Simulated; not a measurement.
## Br_N (+2) in a 72-atom cell of AlN (P6_3mc)

Wanted: the geometry of Br_N at charge +2 in AlN (P6_3mc), and the states that it brings. We take a cell of 72 host atoms with 1 N taken out and 1 Br put in.

Program: an electronic-structure code. Level of theory: plane-wave PAW DFT, r2SCAN; relaxation and single points of a defect supercell at fixed charge in a uniform background. Results are calculated unless marked as measured.

**1. The structure**

The cell holds 72 atoms: 36 Al, 35 N and 1 Br. Cell: a = 9.320 Å, b = 9.320 Å, c = 9.956 Å, α = 90.0°, β = 90.0°, γ = 120.0°. It derives from AlN (space group P6_3mc). Nearest the centre at fractional (0.556, 0.444, 0.440): Br35 at 0.00 Å, Al26 at 1.89 Å, Al58 at 1.89 Å, Al34 at 1.89 Å, Al33 at 1.90 Å, N28 at 3.07 Å, N32 at 3.07 Å, N60 at 3.07 Å. The cell carries charge +2.

Coordinates:

```xyz
72
Lattice="9.3196 0.0000 0.0000 -4.6598 8.0710 0.0000 0.0000 0.0000 9.9565" Properties=species:S:1:pos:R:3 pbc="T T T"
Al    1.5533    0.8968    2.4852
Al    0.0000    1.7936    4.9743
N     1.5533    0.8968    4.3848
N     0.0000    1.7936    1.8957
Al    1.5533    0.8968    7.4634
Al    0.0000    1.7936    9.9525
N     1.5533    0.8968    9.3631
N     0.0000    1.7936    6.8739
Al    0.0000    3.5871    2.4852
Al   -1.5533    4.4839    4.9743
N     0.0000    3.5871    4.3848
N    -1.5533    4.4839    1.8957
Al    0.0000    3.5871    7.4634
Al   -1.5533    4.4839    9.9525
N     0.0000    3.5871    9.3631
N    -1.5533    4.4839    6.8739
Al   -1.5533    6.2774    2.4852
Al   -3.1065    7.1742    4.9743
N    -1.5533    6.2774    4.3848
N    -3.1065    7.1742    1.8957
Al   -1.5533    6.2774    7.4634
Al   -3.1065    7.1742    9.9525
N    -1.5533    6.2774    9.3631
N    -3.1065    7.1742    6.8739
Al    4.6598    0.8968    2.4852
Al    3.1065    1.7936    4.9743
N     4.6598    0.8968    4.3848
N     3.1065    1.7936    1.8957
Al    4.6598    0.8968    7.4634
Al    3.1065    1.7936    9.9525
N     4.6598    0.8968    9.3631
N     3.1065    1.7936    6.8739
Al    3.1065    3.5871    2.4852
Al    1.5533    4.4839    4.9743
Br    3.1065    3.5871    4.3848
N     1.5533    4.4839    1.8957
Al    3.1065    3.5871    7.4634
Al    1.5533    4.4839    9.9525
N     3.1065    3.5871    9.3631
N     1.5533    4.4839    6.8739
Al    1.5533    6.2774    2.4852
Al    0.0000    7.1742    4.9743
N     1.5533    6.2774    4.3848
N     0.0000    7.1742    1.8957
Al    1.5533    6.2774    7.4634
Al    0.0000    7.1742    9.9525
N     1.5533    6.2774    9.3631
N     0.0000    7.1742    6.8739
Al    7.7663    0.8968    2.4852
Al    6.2130    1.7936    4.9743
N     7.7663    0.8968    4.3848
N     6.2130    1.7936    1.8957
Al    7.7663    0.8968    7.4634
Al    6.2130    1.7936    9.9525
N     7.7663    0.8968    9.3631
N     6.2130    1.7936    6.8739
Al    6.2130    3.5871    2.4852
Al    4.6598    4.4839    4.9743
N     6.2130    3.5871    4.3848
N     4.6598    4.4839    1.8957
Al    6.2130    3.5871    7.4634
Al    4.6598    4.4839    9.9525
N     6.2130    3.5871    9.3631
N     4.6598    4.4839    6.8739
Al    4.6598    6.2774    2.4852
Al    3.1065    7.1742    4.9743
N     4.6598    6.2774    4.3848
N     3.1065    7.1742    1.8957
Al    4.6598    6.2774    7.4634
Al    3.1065    7.1742    9.9525
N     4.6598    6.2774    9.3631
N     3.1065    7.1742    6.8739
```

The host's dielectric constants go in as inputs: (4.49, 4.49, 4.72) for the electrons alone, (8.15, 8.15, 9.65) with the ions, computed on the host (DFPT, PBEsol, on the r2SCAN cell), and a cell off the functional's own equilibrium shifts the ionic part.

The cell's shortest repeat is 9.3 Å.

**2. Relaxing the atoms, r2SCAN**

Random displacements of about 0.05 Å break the site symmetry at the start, so that the relaxation can reach a distorted minimum if there is one. Forces are taken at one point at (¼, ¼, ¼). The cell holds 2 electrons fewer than the neutral one, with a uniform background that keeps it neutral on the whole.

The input, qp2.relax/input.yaml:

```yaml
crystal:
  lattice:
    - [3.10652185, 3.0e-08, 0.0]
    - [-1.55326095, 2.69032682, 0.0]
    - [0.0, 0.0, 4.97823886]
  atoms:
    - { symbol: Al, position: [0.66666667, 0.33333333, 0.49920333] }
    - { symbol: Al, position: [0.33333333, 0.66666667, 0.99920333] }
    - { symbol: "N", position: [0.66666667, 0.33333333, 0.88079667] }
    - { symbol: "N", position: [0.33333333, 0.66666667, 0.38079667] }
  supercell: [3, 3, 2]
  defects: [{ substitution: { at: 34, symbol: Br } }]
total_charge: 2
basis:
  ecutwfc: 500
  xc_grid: 2
hamiltonian:
  xc: r2scan
  pseudopotentials: { kind: paw, paw: { folder: soft_1 } }
kpoints:
  mp_grid: { grid: [1, 1, 1], shift: [0.25, 0.25, 0.25] }
scf:
  occupations: { method: fixed }
  max_iter: 80
output:
  forces: true
  charged_corrections: { epsilon: [4.49, 4.49, 4.72], static_epsilon: [8.15, 8.15, 9.65] }
relax:
  f_tol: 0.02
  max_steps: 80
  random_displacement: { amplitude: 0.05, seed: 6618 }
checkpoint:
  write: "../qp2.relax.run"
  compress: false
  write_wavefunctions: true
  write_every: 100000
```

Command:

```bash
$ dft run input.yaml --threads 4 --pin off --max-ram 7536MiB --backend cpu --events-out ev --progress --plain --runs-dir out
```

Numbers of over 12 decimals in the logs are rounded to 6 here.

Output:

```text
[... repeated set-up lines and file paths are left out, and long positions are rounded to six places ...]
Engine: dft, aarch64-unknown-linux-gnu
Pseudopotentials: kind: paw
Pseudopotential: Al, paw, valence charge 3, recommended cutoff 500 eV (meta_gga), soft_1/Al.paw
Pseudopotential: N, paw, valence charge 5, recommended cutoff 500 eV (meta_gga), soft_1/N.paw
Pseudopotential: Br, paw, valence charge 7, recommended cutoff 500 eV (meta_gga), soft_1/Br.paw
Functional definition: r2SCAN
  parameter k0 = 0.174
  parameter k1 = 0.065
  parameter a1 = 4.9479
  exchange = r2scan_x(k0 = k0, k1 = k1, a1 = a1)
  correlation = r2scan_c
Crystal: 72 atoms, lattice volume = 748.907 Å³
Basis set: ecut = 500 eV, 18913 PW (Γ), exchange–correlation on 144×144×150 points (8 copies of the dense FFT grid, shifted against one another)
Bands: 216, of which v1, the nominal top of the filled ones, is band 144 counted from 1 (143 counted from 0)
Symmetry: 1 space group operations
k-points: 1
Non-local potential: Al, projectors of the file, l = 0: 2, l = 1: 2, l = 2: 1
Non-local potential: N, projectors of the file, l = 0: 2, l = 1: 2, l = 2: 1
Non-local potential: Br, projectors of the file, l = 0: 2, l = 1: 2, l = 2: 2
PAW form: soft (Blöchl's): semilocal exchange-correlation on the pseudo side does not see the compensation charge
PAW frozen core: Al, regenerated for the run's functional (the file was generated under x = pbe(κ = 0.804, μ = 0.219515), c = pbe(β = 0.066725))
PAW frozen core: N, regenerated for the run's functional (the file was generated under x = pbe(κ = 0.804, μ = 0.219515), c = pbe(β = 0.066725))
PAW frozen core: Br, regenerated for the run's functional (the file was generated under x = pbe(κ = 0.804, μ = 0.219515), c = pbe(β = 0.066725))
PAW one-centre angular grid: Al, 302 points (default); XC on 160 Gauss nodes
PAW one-centre angular grid: N, 302 points (default); XC on 160 Gauss nodes
PAW one-centre angular grid: Br, 302 points (default); XC on 160 Gauss nodes
Initial density: superposition of atomic densities (chi_scale 0.1, normalization cell, long waves kept (reshape's long-wave potential 0.01 eV rms))
Initial wavefunctions: pseudopotential atomic-orbital guess
Functional: x = r2scan, c = r2scan; τ floored in thin density (d = 2e-4 eV/Å³)
SCF iter   1: F=—  HF=-35880.722112 eV  |F-HF|=—  |Δ(HF+E_count)|=         —  Δρ=1.43e-1  dr2=2.00e2  dr2_τ=2.07e1  ethr=3.10e-3  ⟨swp⟩=5.0  Hψ=745  notcnv=0  defer=66
preconditioner: auto → Resta (q_TF=auto, 2.327 Å⁻¹)  ε∞=3.2  [insulator: Δε(μ)=7.011 eV  Ē_g=15.369 eV  n_scr=156 (ndim 8)  ℏωp=23.0 eV  f_vac=0.000  ε∞_Penn≈3.2]
SCF iter   2: F=—  HF=-35829.818680 eV  |F-HF|=—  |Δ(HF+E_count)|=    5.09e1  Δρ=4.83e-2  dr2=1.27e1  dr2_τ=4.50e0  ethr=3.10e-3  ⟨swp⟩=4.0  Hψ=422  notcnv=0  defer=70
SCF iter   3: F=—  HF=-35833.282652 eV  |F-HF|=—  |Δ(HF+E_count)|=    3.46e0  Δρ=2.51e-2  dr2=3.13e0  dr2_τ=1.66e-1  ethr=3.10e-3  ⟨swp⟩=4.0  Hψ=339  notcnv=0  defer=70
SCF iter   4: F=—  HF=-35833.515421 eV  |F-HF|=—  |Δ(HF+E_count)|=   2.33e-1  Δρ=2.60e-3  dr2=4.02e-2  dr2_τ=5.94e-3  ethr=1.09e-3  ⟨swp⟩=3.0  Hψ=335  notcnv=0  defer=70
SCF iter   5: F=—  HF=-35833.517960 eV  |F-HF|=—  |Δ(HF+E_count)|=   2.54e-3  Δρ=1.04e-3  dr2=7.69e-3  dr2_τ=1.31e-3  ethr=1.40e-5  ⟨swp⟩=3.0  Hψ=297  notcnv=0  defer=70
SCF iter   6: F=—  HF=-35833.516388 eV  |F-HF|=—  |Δ(HF+E_count)|=   1.57e-3  Δρ=2.72e-4  dr2=4.97e-4  dr2_τ=4.90e-5  ethr=2.67e-6  ⟨swp⟩=2.0  Hψ=347  notcnv=0  defer=70
SCF iter   7: F=—  HF=-35833.516539 eV  |F-HF|=—  |Δ(HF+E_count)|=   1.51e-4  Δρ=5.32e-5  dr2=1.86e-5  dr2_τ=2.04e-6  ethr=1.73e-7  ⟨swp⟩=2.0  Hψ=293  notcnv=0  defer=70
SCF iter   8: F=-35833.516539 eV  HF=-35833.516543 eV  |F-HF|=3.77e-6  |Δ(HF+E_count)|=   4.45e-6  Δρ=2.73e-5  dr2=5.29e-6  dr2_τ=8.74e-7  ethr=3.47e-9  ⟨swp⟩=4.0  Hψ=509  notcnv=0
SCF 1 converged in 8 iterations: F = -35833.516539 eV  dr2 = 5.29e-6
  greatest PAW one-centre occupation: 0.969 electrons in one spin orbital (limit 2), on the Br atom at site 34 (counted from 0), in its partial waves of l = 0
relax step   1: F+E_penalty+E_count = -35833.51653931 eV  Δ(F+E_penalty+E_count) = +0.000e0 eV  max|allowed force component| = 2.103e1 eV/Å  Δτ_max = 0.0000 Å  (8 SCF iters, dr2 threshold 1.00e-5 eV, accepted)
[... the SCF cycles and remarks between the steps are left out from here to the last step ...]
relax step   2: F+E_penalty+E_count = -35843.30959065 eV  Δ(F+E_penalty+E_count) = -9.793e0 eV  max|allowed force component| = 8.192e0 eV/Å  Δτ_max = 0.1953 Å  (6 SCF iters, dr2 threshold 1.00e-4 eV, accepted)
relax step   3: F+E_penalty+E_count = -35847.82159599 eV  Δ(F+E_penalty+E_count) = -4.512e0 eV  max|allowed force component| = 2.294e0 eV/Å  Δτ_max = 0.1986 Å  (6 SCF iters, dr2 threshold 1.00e-4 eV, accepted)
relax step   4: F+E_penalty+E_count = -35848.41837175 eV  Δ(F+E_penalty+E_count) = -5.968e-1 eV  max|allowed force component| = 9.198e-1 eV/Å  Δτ_max = 0.2000 Å  (6 SCF iters, dr2 threshold 1.00e-4 eV, accepted)
relax step   5: F+E_penalty+E_count = -35848.41829193 eV  Δ(F+E_penalty+E_count) = +7.982e-5 eV  max|allowed force component| = 8.578e-1 eV/Å  Δτ_max = 0.2000 Å  (5 SCF iters, dr2 threshold 6.63e-5 eV, rejected (line search))
relax step   6: F+E_penalty+E_count = -35848.41837334 eV  Δ(F+E_penalty+E_count) = -1.584e-6 eV  max|allowed force component| = 9.201e-1 eV/Å  Δτ_max = 0.0000 Å  (8 SCF iters, accepted)
relax step   7: F+E_penalty+E_count = -35848.41823278 eV  Δ(F+E_penalty+E_count) = +1.406e-4 eV  max|allowed force component| = 8.580e-1 eV/Å  Δτ_max = 0.2000 Å  (5 SCF iters, dr2 threshold 1.00e-4 eV, rejected (line search))
relax step   8: F+E_penalty+E_count = -35848.52079435 eV  Δ(F+E_penalty+E_count) = -1.024e-1 eV  max|allowed force component| = 1.634e-1 eV/Å  Δτ_max = 0.1000 Å  (7 SCF iters, accepted)
relax step   9: F+E_penalty+E_count = -35848.52425960 eV  Δ(F+E_penalty+E_count) = -3.465e-3 eV  max|allowed force component| = 3.298e-2 eV/Å  Δτ_max = 0.0196 Å  (5 SCF iters, dr2 threshold 1.67e-6 eV, accepted)
SCF iter   1: F=—  HF=-35848.525835 eV  |F-HF|=—  |Δ(HF+E_count)|=         —  Δρ=2.84e-4  dr2=7.70e-4  dr2_τ=2.73e-3  ethr=1.73e-6  ⟨swp⟩=5.0  Hψ=420  notcnv=0  defer=70
SCF iter   2: F=—  HF=-35848.525615 eV  |F-HF|=—  |Δ(HF+E_count)|=   2.20e-4  Δρ=1.65e-4  dr2=2.44e-4  dr2_τ=2.78e-6  ethr=2.67e-7  ⟨swp⟩=2.0  Hψ=330  notcnv=0  defer=66
SCF iter   3: F=—  HF=-35848.525545 eV  |F-HF|=—  |Δ(HF+E_count)|=   6.93e-5  Δρ=3.28e-5  dr2=5.03e-6  dr2_τ=8.41e-7  ethr=8.48e-8  ⟨swp⟩=3.0  Hψ=284  notcnv=0  defer=64
SCF iter   4: F=—  HF=-35848.525012 eV  |F-HF|=—  |Δ(HF+E_count)|=   5.33e-4  Δρ=1.25e-5  dr2=8.42e-7  dr2_τ=1.28e-7  ethr=1.75e-9  ⟨swp⟩=2.0  Hψ=295  notcnv=0  defer=64
SCF iter   5: F=-35848.525012 eV  HF=-35848.525012 eV  |F-HF|=7.01e-9  |Δ(HF+E_count)|=   2.74e-7  Δρ=3.71e-6  dr2=8.97e-8  dr2_τ=8.69e-9  ethr=3.47e-11  ⟨swp⟩=3.0  Hψ=659  notcnv=0
SCF 10 converged in 5 iterations: F = -35848.525012 eV  dr2 = 8.97e-8
relax step  10: F+E_penalty+E_count = -35848.52501234 eV  Δ(F+E_penalty+E_count) = -7.527e-4 eV  max|allowed force component| = 1.189e-2 eV/Å  Δτ_max = 0.0026 Å  (5 SCF iters, accepted)
NSCF: frozen V_eff on 1 k-points
the band table was solved once a step of the walk had ended and its energy, with any forces and stress, was formed, with the checks that follow a solve (1180 applications of the Hamiltonian). They found nothing against the state; [...]
iter 1 solved again at ethr=3.12e-11 eV; its pass at ethr=3.10e-3 eV (dr2=8.98e-8 eV) is discarded
SCF iter   1: F=—  HF=-35848.525012 eV  |F-HF|=—  |Δ(HF+E_count)|=         —  Δρ=3.71e-6  dr2=8.98e-8  dr2_τ=8.70e-9  ethr=3.12e-11  ⟨swp⟩=1.0  Hψ=602  notcnv=0
SCF iter   2: F=-35848.525012 eV  HF=-35848.525012 eV  |F-HF|=4.55e-9  |Δ(HF+E_count)|=   2.07e-9  Δρ=2.23e-6  dr2=3.09e-8  dr2_τ=8.75e-10  ethr=3.12e-11  ⟨swp⟩=3.0  Hψ=469  notcnv=0
SCF 11 converged in 2 iterations: F = -35848.525012 eV  dr2 = 3.09e-8
NSCF: frozen V_eff on 1 k-points
the band table was solved once a step of the walk had ended and its energy, with any forces and stress, was formed, with the checks that follow a solve (771 applications of the Hamiltonian). They found nothing against the state; [...]
SCF converged after 2 iterations
Free energy (F): -35848.525012 eV
Harris-Foulkes:  -35848.525012 eV  (|F-HF|=4.55e-9)
Internal energy: -35848.525012 eV  (E = F + TS)
E sigma→0 (E₀):  -35848.525012 eV
Fermi energy:    6.907331 eV
--- Per-component energies (eV) ---
  E_band       = 447.971322
  E_kinetic    = 5675.942036
  E_local      = -7477.783914  (includes V_loc(G=0)·N_el)
  E_nonlocal   = 1588.206386
  E_hartree    = 2784.924456
  E_xc         = -3581.405276
  E_vxc        = -4264.826359  (∫ρ·V_xc dr)
  E_paw        = -23986.264447  (= ΣΔE_a)
  E_vpaw       = -869.349355  (= ΣTr[D̂ρ^β])
  E_aug_tail   = 0.000371  (compensation charges beyond the density's cutoff)
  E_vtau       = 225.933139  (kinetic-family band-sum trace: ∫τ·v_τ [+ j·A + Jᵃ·Aᵃ] dr)
  E_ewald      = -10848.787771
  E_core_change = -3.356853  (= ΣΔE_core)
  E_smearing   = -0.000000  (= −TS)
  E_closure    = -0.000000  (closes the sum)
  E_deformation_potential = 34.928747  (in the stress; not in F)
  Σ components = -35848.525012   (vs F -35848.525012, Δ=0.00e0)
--- Forces (eV/Å), atoms counted from 1 ---
  atom   1  Al    -0.00073793    -0.00059982    -0.00107032
  atom   2  Al    -0.00108809     0.00085671     0.00221761
  [... 23 atoms left out ...]
  atom  26  Al    -0.01187982     0.00073665     0.00038934
  [... 1 atom left out ...]
  atom  28  N      0.00116019     0.00587261    -0.00004746
  [... 3 atoms left out ...]
  atom  32  N     -0.00206745     0.00286028     0.00043362
  atom  33  Al    -0.00118899     0.00150403     0.00002295
  atom  34  Al     0.00272640     0.00169259    -0.00315939
  atom  35  Br    -0.00532816     0.00435790     0.00368356
  [... 4 atoms left out ...]
  atom  40  N      0.00249014    -0.00110056    -0.00017779
  [... 17 atoms left out ...]
  atom  58  Al    -0.00637145     0.01155005    -0.00002046
  [... 1 atom left out ...]
  atom  60  N     -0.00500152    -0.00343350     0.00043843
  [... 3 atoms left out ...]
  atom  64  N     -0.00315751    -0.00013319    -0.00109321
  [... 8 atoms left out ...]
  max |Σ_I F_I| component: 1.28e-2 eV/Å
--- Charged-cell corrections in eV (Makov–Payne, q = +2.000 e, ε = [8.150, 8.150, 9.650]) ---
  F (periodic)     = -35848.525012  (uncorrected; the corrections below are reported, never added to it)
  E_corr1          = +1.051110  (monopole, q²α_M/2ε̄L, of the cell on which ε is isotropic)
  F Makov-Payne    = -35847.473902  (F + E_corr1; no measured alignment; for a localised charge, not one spread in a band: unchecked)
  no potential alignment in this run, which stands beside a crystal: run the host's input off dft write-host-input, and read the two finished runs by dft place-levels (neither reads a slab, a wire or a sheet, whose cell leaves a vacuum)
--- Band table (eV) ---
  k-point 0: bands = ["-10.1100", "-8.5242", "-8.3128", "-8.2265", [... 208 left out ...] "17.9786", "18.0289", "18.0947", "18.1390"]
--- Relaxed structure (10 steps of the walk, 8 accepted, 0 SCFs on fresh bases) ---
  F+E_penalty+E_count = -35848.52501234 eV   max|allowed force component| = 1.189e-2 eV/Å
  atoms:
    - { symbol: Al, position: [0.221839, 0.111155, 0.247768] }
    - { symbol: Al, position: [0.108995, 0.221682, 0.500410] }
    [... 23 atoms left out ...]
    - { symbol: Al, position: [0.421613, 0.178070, 0.516687] }
    [... 1 atom left out ...]
    - { symbol: N, position: [0.441243, 0.216501, 0.182538] }
    [... 3 atoms left out ...]
    - { symbol: N, position: [0.443239, 0.220486, 0.698247] }
    - { symbol: Al, position: [0.555183, 0.444655, 0.177174] }
    - { symbol: Al, position: [0.421942, 0.577865, 0.516796] }
    - { symbol: Br, position: [0.555146, 0.444642, 0.426853] }
    [... 4 atoms left out ...]
    - { symbol: N, position: [0.443335, 0.556475, 0.698252] }
    [... 17 atoms left out ...]
    - { symbol: Al, position: [0.821730, 0.578192, 0.516678] }
    [... 1 atom left out ...]
    - { symbol: N, position: [0.783334, 0.558571, 0.182526] }
    [... 3 atoms left out ...]
    - { symbol: N, position: [0.779360, 0.556622, 0.698252] }
    [... 8 atoms left out ...]
```

Elapsed: 2 min, on 4 threads of Arm Neoverse V2, shared host; peak memory 1.6 GiB; 7.6 min of CPU time.

Step by step:

| step | energy less that of the first step (eV) | largest force component (eV/Å) |
| --- | --- | --- |
| 1 | 0.0000 | 21.0291 |
| 2 | -9.7931 | 8.1925 |
| 3 | -14.3051 | 2.2940 |
| 4 | -14.9018 | 0.9198 |
| 5 | -14.9018 | 0.8578 |
| 6 | -14.9018 | 0.9201 |
| 7 | -14.9017 | 0.8580 |
| 8 | -15.0043 | 0.1634 |
| 9 | -15.0077 | 0.0330 |
| 10 | -15.0085 | 0.0119 |

Relaxation steps 5, 7 were tried and not accepted.

The atoms that moved most (Å, from the sites as typed, ahead of the random displacement, the mean shift of all atoms taken out):

```
atom      dx      dy      dz  length
Al33   0.001   0.000  -0.719   0.719
Al26  -0.002  -0.358   0.172   0.398
Al58   0.309   0.181   0.172   0.397
Al34  -0.308   0.178   0.173   0.396
Br35   0.001  -0.001  -0.133   0.133
 N39  -0.003   0.002   0.125   0.125
Al62   0.087   0.051  -0.066   0.120
Al30   0.000  -0.100  -0.066   0.120
```

The largest force component ends at 0.0119 eV/Å, within the tolerance of 0.02 eV/Å. The energy fell by 15.01 eV, counted from the randomly displaced start.

Neighbours of Br35 at the end:

```csv
atom,distance (Å)
Al34,2.329
Al26,2.330
Al58,2.330
Al33,2.486
N36,3.048
N28,3.051
N60,3.051
N27,3.126
N59,3.126
N3,3.130
N67,3.130
N11,3.131
N43,3.132
```

(Part 1 of 2 ends here.)

[Logs are printed without paths, hosts, clocks, repeated set-up lines and the standing remarks that a program may print on its own settings, such as how far it seeks lower states.]

[Hosts, paths, dates, database ids (printed as entryN), source tags and the programs' standing remarks are cut or masked in the printed files.]

[A defect's name tells the site on which it was built; relaxed atoms can leave that site.]

[For some hosts the program warned that the k-mesh of the response run may be too coarse for force constants and the static dielectric constant; such warnings are not shown here.]
